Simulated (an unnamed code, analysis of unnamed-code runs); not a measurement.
# Where V_Li puts its levels in the gap of LiF (Fm-3m)

Charge states of V_Li in LiF (Fm-3m), set against the band edges. Model: a cell of 64 host atoms with 1 Li taken out.

Program: the unnamed code. Level of theory: place-levels on r2SCAN runs: charge-transition levels and formation energies with image-charge correction and potential alignment at the atomic sites. Results are calculated unless marked as measured.

### Step 1. The structure

The cell holds 63 atoms: 31 Li and 32 F. Its edges and angles: a = 7.979 Å, b = 7.979 Å, c = 7.979 Å, α = 90.0°, β = 90.0°, γ = 90.0°. It derives from LiF (space group Fm-3m). Nearest the centre at fractional (0.500, 0.500, 0.500): F31 at 1.99 Å, F62 at 1.99 Å, F61 at 1.99 Å, F60 at 1.99 Å, F53 at 1.99 Å, F46 at 1.99 Å, Li19 at 2.82 Å, Li12 at 2.82 Å.

Screening for the image-charge correction: ε∞ = 2.09, ε0 = 9.00, computed on the host (DFPT, PBEsol, on the r2SCAN cell), and a cell off the functional's own equilibrium shifts the ionic part.

The cell's shortest repeat is 8.0 Å.

### Step 2. What was run first

Levels follow from differences of total energies between charge states, each relaxed by itself.

Random displacements of about 0.05 Å break the site symmetry at the start, so that the relaxation can reach a distorted minimum if there is one. Forces are taken at the zone centre alone. The cell holds 1 electron more than the neutral one, with a uniform background that keeps it neutral on the whole.

The sampling was tested on the host first: at the k-points planned (1x1x1 Gamma-centred) its energy lies 0.003 eV an atom from the dense-mesh value, under the bound of 0.02 eV set for this test; that bounds the host's error, not the defect's.

One of the inputs; charge, spin and start change from state to state.

qm1.relax_smeared/input.yaml reads:

```yaml
crystal:
  lattice:
    - [7.97926893, 0.0, 0.0]
    - [0.0, 7.97926893, 0.0]
    - [0.0, 0.0, 7.97926893]
  atoms:
    - { symbol: Li, position: [0.0, 0.0, 0.0] }
    - { symbol: Li, position: [0.0, 0.25, 0.25] }
[... 9 atom lines left out ...]
    - { symbol: Li, position: [0.25, 0.25, 0.5] }
[... 6 atom lines left out ...]
    - { symbol: Li, position: [0.25, 0.5, 0.25] }
[... 7 atom lines left out ...]
    - { symbol: Li, position: [0.25, 0.5, 0.75] }
    - { symbol: Li, position: [0.25, 0.75, 0.5] }
[... 2 atom lines left out ...]
    - { symbol: F, position: [0.25, 0.5, 0.5] }
[... 2 atom lines left out ...]
    - { symbol: Li, position: [0.5, 0.25, 0.25] }
[... 7 atom lines left out ...]
    - { symbol: Li, position: [0.5, 0.25, 0.75] }
[... 1 atom line left out ...]
    - { symbol: Li, position: [0.75, 0.25, 0.5] }
[... 1 atom line left out ...]
    - { symbol: F, position: [0.5, 0.25, 0.5] }
[... 1 atom line left out ...]
    - { symbol: F, position: [0.75, 0.25, 0.75] }
[... 1 atom line left out ...]
    - { symbol: Li, position: [0.5, 0.75, 0.25] }
    - { symbol: Li, position: [0.75, 0.5, 0.25] }
[... 1 atom line left out ...]
    - { symbol: F, position: [0.5, 0.5, 0.25] }
[... 2 atom lines left out ...]
    - { symbol: F, position: [0.75, 0.75, 0.25] }
    - { symbol: Li, position: [0.5, 0.75, 0.75] }
    - { symbol: Li, position: [0.75, 0.5, 0.75] }
    - { symbol: Li, position: [0.75, 0.75, 0.5] }
    - { symbol: F, position: [0.5, 0.5, 0.75] }
    - { symbol: F, position: [0.5, 0.75, 0.5] }
    - { symbol: F, position: [0.75, 0.5, 0.5] }
    - { symbol: F, position: [0.75, 0.75, 0.75] }
  host:
    repeats: [2, 2, 2]
    atoms:
      - { symbol: Li, position: [0.0, 0.0, 0.0] }
      - { symbol: Li, position: [0.0, 0.5, 0.5] }
      # ... 6 more atoms of the perfect host
total_charge: -1
basis:
  ecutwfc: 500
  xc_grid: 2
hamiltonian:
  xc: r2scan
kpoints:
  mp_grid: { grid: [1, 1, 1] }
scf:
  occupations: { method: fermi_dirac, width: 0.01 }
  max_iter: 60
output:
  forces: true
  charged_corrections:
    epsilon: 2.09
    static_epsilon: 9.0
    defect_position: [0.5, 0.5, 0.5]
relax:
  f_tol: 0.01
  max_steps: 80
  random_displacement: { amplitude: 0.05, seed: 6267 }
checkpoint:
  write: "../qm1.relax_smeared.run"
  compress: false
  write_wavefunctions: true
  write_every: 100000
```

Started as:

```bash
$ dft run input.yaml --threads 4 --pin off --max-ram 14131MiB --backend cpu --events-out ev --progress --plain --runs-dir out
```

The run of this state that the levels use, under r2SCAN:

qm1.point/input.yaml reads:

```yaml
crystal:
  checkpoint: "../qm1.relax_smeared.run"
  host: checkpoint
total_charge: -1
basis:
  ecutwfc: 500
  xc_grid: 2
hamiltonian:
  xc: r2scan
kpoints:
  mp_grid: { grid: [1, 1, 1] }
scf:
  occupations: { method: fermi_dirac, width: 0.01 }
  max_iter: 60
output:
  forces: true
  eigenvalues: true
  charged_corrections:
    epsilon: 2.09
    static_epsilon: 9.0
    defect_position: [0.5, 0.5, 0.5]
  eigenstates: { localisation: true }
  populations: true
  band_densities: [{ bands: [v1, v1] }, { bands: [c1, c1] }]
  write_density: true
  write_potential: true
  volumetric_format: npy
checkpoint:
  read: "../qm1.relax_smeared.run"
  write: "../qm1.point.run"
  compress: false
  write_wavefunctions: false
  write_every: 100000
```

Relaxations under r2SCAN at the zone centre alone; times on 4 threads of Arm Neoverse V2, shared host:

| charge | moment (μB) | occupations | outcome | steps | largest displacement against the far atoms (Å) | time |
| --- | --- | --- | --- | --- | --- | --- |
| 0 | 1 | fermi-dirac | converged | 5 | 0.09 | 1.9 min |
| −1 | 0 | fermi-dirac | converged | 5 | 0.11 | 27 s |

Single points under r2SCAN at the zone centre alone; times on 4 threads of Arm Neoverse V2, shared host:

| charge | moment (μB) | occupations | outcome | time |
| --- | --- | --- | --- | --- |
| 0 | 1 | fermi-dirac | converged | 20 s |
| −1 | 0 | fermi-dirac | converged | 3.9 s |

Distances (Å) from the ideal centre to the nearest atoms after relaxation with r2SCAN:

| charge | moment (μB) | 1. | 2. | 3. | 4. | 5. | 6. |
| --- | --- | --- | --- | --- | --- | --- | --- |
| −1 | 0 | F 2.10 | F 2.10 | F 2.10 | F 2.10 | F 2.10 | F 2.11 |
| 0 | 1 | F 2.08 | F 2.08 | F 2.09 | F 2.09 | F 2.09 | F 2.09 |

### Step 3. Levels against the band edges, r2SCAN

A charged cell interacts with its images and the background, and its potential has another zero than the host's. place-levels removes the first by a point-charge model, screened by the static dielectric constant since the ions have relaxed around the charge, and the second by comparing potentials at atoms far from the defect.

The host is a run of the defect-free crystal in the same cutoffs, grids and k-points, so that basis and sampling errors cancel in part in the differences. The host is run in a cell of 8 atoms on a matching mesh. Its band edges are searched through the zone by a band path, so the gap is smaller than, or equal to, that on the mesh. Chemical potentials are energies per atom of Li (bcc), run with the same functional and cutoff.

levels.point.yaml reads:

```yaml
host:
  run: host.point.run
states: [q0_M1.point.run, qm1.point.run]
geometry_from:
  q0_M1.point.run: q0_M1.relax_smeared.run
  qm1.point.run: qm1.relax_smeared.run
chemical_potentials:
  Li:
    energy: -205.1324
    dataset: "<sha256 of the dataset>"
epsilon: 2.09
static_epsilon: 9.0
vertical:
  - { from: qm1.point.run, to: qm1.point_neutral.run }
```

Started as:

```bash
$ dft place-levels levels.point.yaml -- --threads 4 --pin off --max-ram 14131MiB
```

Numbers of over 12 decimals in the logs are rounded to 6 here.

The program printed:

```text
[... repeated set-up lines and file paths are left out, and long positions are rounded to six places ...]
(0/-1) 0.319 eV above the valence edge, 10.008 eV under the conduction edge
formation energy of charge 0: +7.362 eV with the Fermi level at the valence edge
formation energy of charge -1: +7.680 eV with the Fermi level at the valence edge
vertical -1 to 0: no energy, since no alignment is typed
  the change from vertical[0].from (qm1.point.run) to vertical[0].to (qm1.point_neutral.run): by its potential at epsilon 2.09 it stands at 0.500 0.499 0.500, with an rms radius of about 4.5 Å (2.6 2.6 2.6 Å across the planes of the cell's vectors); [...]
  edges by r2scan, gap 10.327 eV; the host is sampled to repeats of 7.98 Å
  the defect's cells are sampled to repeats of 7.98 Å, like sampling
  charge 0: +0.000 eV for its dipole among its images, +0.000 omitted
  states[0] (q0_M1.point.run): levels filled in part (TS 0.025 eV): its energy is of no whole electron's
  charge -1: -32372.9959 eV with its correction of +0.387 eV, at epsilon 9, aligned at sites: -0.1024 eV, mean over 37 atomic sites at or beyond 3.99 Å from the defect at [0.5000, 0.5000, 0.5000], with +0.000000 for the charge's moments and without +0.000000; [...]
  of states[0] (q0_M1.point.run): its only k-point is the zone centre, where a defect's energies can be off by tenths of an eV or more: see "From the zone centre to a mesh" in the quickstart; stability_check_not_made
  of states[1] (qm1.point.run): it parts from the run at its places by a charge that spreads by about 2.6 Å along one vector (1.4 Å or more is wide), by its potential at epsilon 2.09, taken for that of held ions (one typed too small widens it), where the cell [...]
  of vertical[0].from (qm1.point.run): its only k-point is the zone centre, where a defect's energies can be off by tenths of an eV or more: see "From the zone centre to a mesh" in the quickstart; [...]
  vertical[0].to (qm1.point_neutral.run): levels filled in part (TS 0.022 eV): its energy is of no whole electron's
  of vertical[0].to (qm1.point_neutral.run): its only k-point is the zone centre, where a defect's energies can be off by tenths of an eV or more: see "From the zone centre to a mesh" in the quickstart; stability_check_not_made
```

Wall time 0.19 s (4 threads of Arm Neoverse V2, shared host).

Levels between the charges placed, in eV above the valence top:

|  | gap (eV) | (0/−1) |
| --- | --- | --- |
| r2SCAN | 10.33 | 0.32 |

Corrections by state:

| charge | moment (μB) | image terms and alignment (eV) | band filling (eV) | ε used | over the lowest of its charge, as the program ranks them, band filling apart (eV) |
| --- | --- | --- | --- | --- | --- |
| 0 | 1.0 | 0.000 | - | - | 0.000 |
| −1 | 0.0 | 0.387 | - | 9.00 | 0.000 |

The charged structures listed were also run neutral, and place-levels reads from each pair, by the potential or the spins, how wide the charge is by which they differ; that can be the carrier of either run.

| charge | rms radius (Å) | spread where it is widest against the cell (Å) | wide from (Å) | reading |
| --- | --- | --- | --- | --- |
| −1 | 4.5 | 2.63 | 1.38 | wide |

The neutral runs of these pairs need not share the spin of the lowest neutral state, and very wide values only mean spread over the cell.

From the program's caveats on the states, each cut to its opening words:

- charge 0 (1 μB), −1: its only k-point is the zone centre, where a defect's energies can be off by tenths of an eV or more
- charge 0 (1 μB): flagged: stability check not made
- charge −1: it parts from the run at its places by a charge that spreads by about 2.6 Å along one vector (1.4 Å or more is wide), by its potential at epsilon 2.09, taken [...]

The host's formation energy from the elements is -3.172 eV per atom; it sets how far the chemical potentials can move.

Limit set by the element alone; other compounds of these elements are not counted. Chemical potentials from the elements' reference states: F 0.00 eV, Li -6.34 eV. Formation energy by charge state (F-rich; gap 10.33 eV):

| charge | at valence top (eV) | at conduction bottom (eV) | correction included (eV) |
| --- | --- | --- | --- |
| 0 | 1.02 | 1.02 | 0.00 |
| −1 | 1.34 | -8.99 | 0.39 |

| Fermi level (eV) | lowest formation energy (eV) |
| --- | --- |
| 0.00 | 1.02 |
| 0.94 | 0.40 |
| 1.88 | -0.54 |
| 2.81 | -1.48 |
| 3.75 | -2.42 |
| 4.69 | -3.35 |
| 5.64 | -4.30 |
| 6.57 | -5.24 |
| 7.51 | -6.18 |
| 8.45 | -7.11 |
| 9.39 | -8.05 |
| 10.33 | -8.99 |

Limit set by the element alone; other compounds of these elements are not counted. Chemical potentials from the elements' reference states: Li 0.00 eV, F -6.34 eV. Formation energy by charge state (Li-rich; gap 10.33 eV):

| charge | at valence top (eV) | at conduction bottom (eV) | correction included (eV) |
| --- | --- | --- | --- |
| 0 | 7.36 | 7.36 | 0.00 |
| −1 | 7.68 | -2.65 | 0.39 |

```csv
Fermi level (eV),lowest formation energy (eV)
0.00,7.36
0.94,6.74
1.88,5.80
2.81,4.87
3.75,3.93
4.69,2.99
5.64,2.04
6.57,1.11
7.51,0.17
8.45,-0.77
9.39,-1.71
10.33,-2.65
```

### Step 4. A changed set-up

A choice is tested by changing it alone.

levels.try0.yaml is levels.point.yaml with these lines changed:

```diff
-epsilon: 2.09
-static_epsilon: 9.0
+epsilon: 500.0
+static_epsilon: 500.0
```

Started as:

```bash
$ dft place-levels levels.try0.yaml -- --threads 4 --pin off --max-ram 14131MiB
```

The program printed:

```text
(0/-1) 0.132 eV above the valence edge, 10.195 eV under the conduction edge
formation energy of charge 0: +7.362 eV with the Fermi level at the valence edge
formation energy of charge -1: +7.494 eV with the Fermi level at the valence edge
vertical -1 to 0: no energy, since no alignment is typed
  edges by r2scan, gap 10.327 eV; the host is sampled to repeats of 7.98 Å
[... the lines on each state left out ...]
```

The job ended after 0.18 s (4 threads of Arm Neoverse V2, shared host).

The change: a very large dielectric constant, which removes the point-charge term and changes the alignment.

Levels in eV above the valence top; the changed ones are not the defect's:

|  | gap (eV) | (0/−1) |
| --- | --- | --- |
| changed | 10.33 | 0.13 |
| as set up | 10.33 | 0.32 |

The largest shift is 0.19 eV.

### Step 5. Outcome

```json
{"gap of the host": "10.33 eV (r2SCAN)", "level (0/minus 1)": "0.32 eV above the valence top", "lowest of the charges placed, just above the valence top (0.02 eV)": "0", "lowest of the charges placed, just below the conduction bottom (0.02 eV)": "−1", "lowest formation energy at mid-gap of the charges run, F-rich": "-3.83 eV", "lowest formation energy at mid-gap of the charges run, Li-rich": "2.52 eV"}
```

What this shows: Of the charges placed (−1 and 0), the lowest changes at 0.32 eV (0/−1) above the valence top, in a gap of 10.33 eV. (0/−1) lies nearer to a band edge than the share of the finite-size correction in it (0.39 eV), and that correction holds for a localised charge alone. Charges above 0 and below −1 were not placed, so these runs say nothing of levels that involve them. States placed: 0 at 1 μB; −1 at 0 μB. Other spin states or structures, where not listed, weren't placed. Keep in mind: sampling at the zone centre alone can move energies of charged and open-shell states by tenths of an eV or more in cells of this size; the images are only 8.0 Å apart; r2SCAN makes the gap too small and tends to spread out bound carriers; where a gas molecule sets a chemical potential or the host's formation energy, its binding is uncorrected.

[Logs are printed without paths, hosts, clocks, repeated set-up lines and the standing remarks that a program may print on its own settings, such as how far it seeks lower states.]

[Hosts, paths, dates, database ids (printed as entryN), source tags and the programs' standing remarks are cut or masked in the printed files.]

[Where a table of states has a column of steps, it counts the stored structures, which are thinned; the runs took as many ionic steps or more.]

[A defect's name tells the site on which it was built; relaxed atoms can leave that site.]

[For some hosts the program warned that the k-mesh of the response run may be too coarse for force constants and the static dielectric constant; such warnings are not shown here.]
